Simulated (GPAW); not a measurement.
The O K edge of atom 3 in BaO (P6_3/mmc), with 6 Ba at 2.76 Å (octahedral, site symmetry -3m), was computed in 2 ways: full core hole (charged cell) and no core hole. Program and functional: GPAW, LDA, Gaussian full width 0.9 eV up to 4 eV, rising linearly to 3.5 eV at 25 eV; cells of 4 and 12 atoms (the run without a hole in the smaller).

Each run is counted from its own lowest empty level or Fermi level and scaled to a mean of 1 over its first 20 eV.

```csv
E (eV),run 1,run 2
-2.0,0.00,0.00
-1.4,0.00,0.00
-0.8,0.00,0.00
-0.2,0.01,0.01
0.4,0.15,0.17
1.0,0.42,0.51
1.6,0.82,1.16
2.2,1.39,1.91
2.8,1.61,1.75
3.4,1.58,1.54
4.0,1.61,1.73
4.6,1.84,1.80
5.2,2.10,1.57
5.8,1.83,1.24
6.4,1.46,0.93
7.0,1.20,0.78
7.6,0.82,0.61
8.2,0.58,0.55
8.8,0.69,0.69
9.4,0.83,0.83
10.0,0.88,0.90
10.6,0.92,0.93
11.2,0.89,0.92
11.8,0.78,0.87
12.4,0.71,0.87
13.0,0.77,0.95
13.6,0.92,1.06
14.2,1.04,1.08
14.8,1.04,1.00
15.4,0.96,0.92
16.0,0.88,0.91
16.6,0.84,0.93
17.2,0.80,0.89
17.8,0.74,0.80
18.4,0.68,0.73
19.0,0.65,0.73
19.6,0.67,0.81
20.2,0.74,0.93
20.8,0.82,1.02
21.4,0.88,1.05
22.0,0.90,1.02
22.6,0.88,0.94
23.2,0.84,0.86
23.8,0.80,0.79
24.4,0.75,0.75
25.0,0.70,0.72
25.6,0.65,0.71
26.2,0.62,0.71
26.8,0.60,0.73
27.4,0.60,0.75
28.0,0.63,0.77
28.6,0.66,0.79
29.2,0.69,0.79
29.8,0.70,0.78
30.4,0.69,0.76
```

Q: Which run is which?

Run 1: no core hole (area from −2 to 6 eV 7.8, main maxima 2.8 eV (1.61), 5.2 eV (2.10), 10.7 eV (0.93) and 14.5 eV (1.06)). Run 2: full core hole (charged cell) (area from −2 to 6 eV 7.9, main maxima 2.4 eV (1.96), 4.5 eV (1.81), 14.0 eV (1.09) and 21.4 eV (1.05)). With each curve scaled to its own mean, the area from −2 to 6 eV with the hole is 7.9 against 7.8, and the centre of weight from −1 to 20 eV moves by +0.2 eV (first and strongest maxima below 20 eV: 2.8 eV (1.61), 5.2 eV (2.10) and 14.5 eV (1.06) without the hole, 2.4 eV (1.96), 4.5 eV (1.81) and 14.0 eV (1.09) with it); the shape changes all the same, by 20 % r.m.s.

Measured cost of the runs behind these results (GPAW, LDA, BaO, cutoff 500 eV), all on 2 MPI ranks of Arm Neoverse N1, shared host:

| run | atoms | k-mesh | spectrum's k-mesh | empty bands | core hole | wall time |
| --- | --- | --- | --- | --- | --- | --- |
| SCF | 4 | 8×8×4 | – | – | – | 62 s |
| core-level spectrum | 4 | 8×8×4 | 6×6×3 | 53 | – | 2 min |
| core-level spectrum | 12 | 3×3×3 | 4×4×3 | 153 | FCH | 19 min |

[Banner, clock and machine lines of the logs are left out without a mark of their own.]

[Logs are printed without paths, hosts, clocks, repeated set-up lines and the standing remarks that a program may print on its own settings, such as how far it seeks lower states.]

[Hosts, paths, dates, database ids (printed as entryN), source tags and the programs' standing remarks are cut or masked in the printed files.]

[Lists of maxima count a maximum above −3 eV only where it reaches 4 % of the highest in the window and stands out from its surroundings by 2 % of it (1.5 % where it reaches 55 %); shoulders and weaker maxima are passed over, and of the rest the first, up to two pre-edge ones and the few strongest are named.]
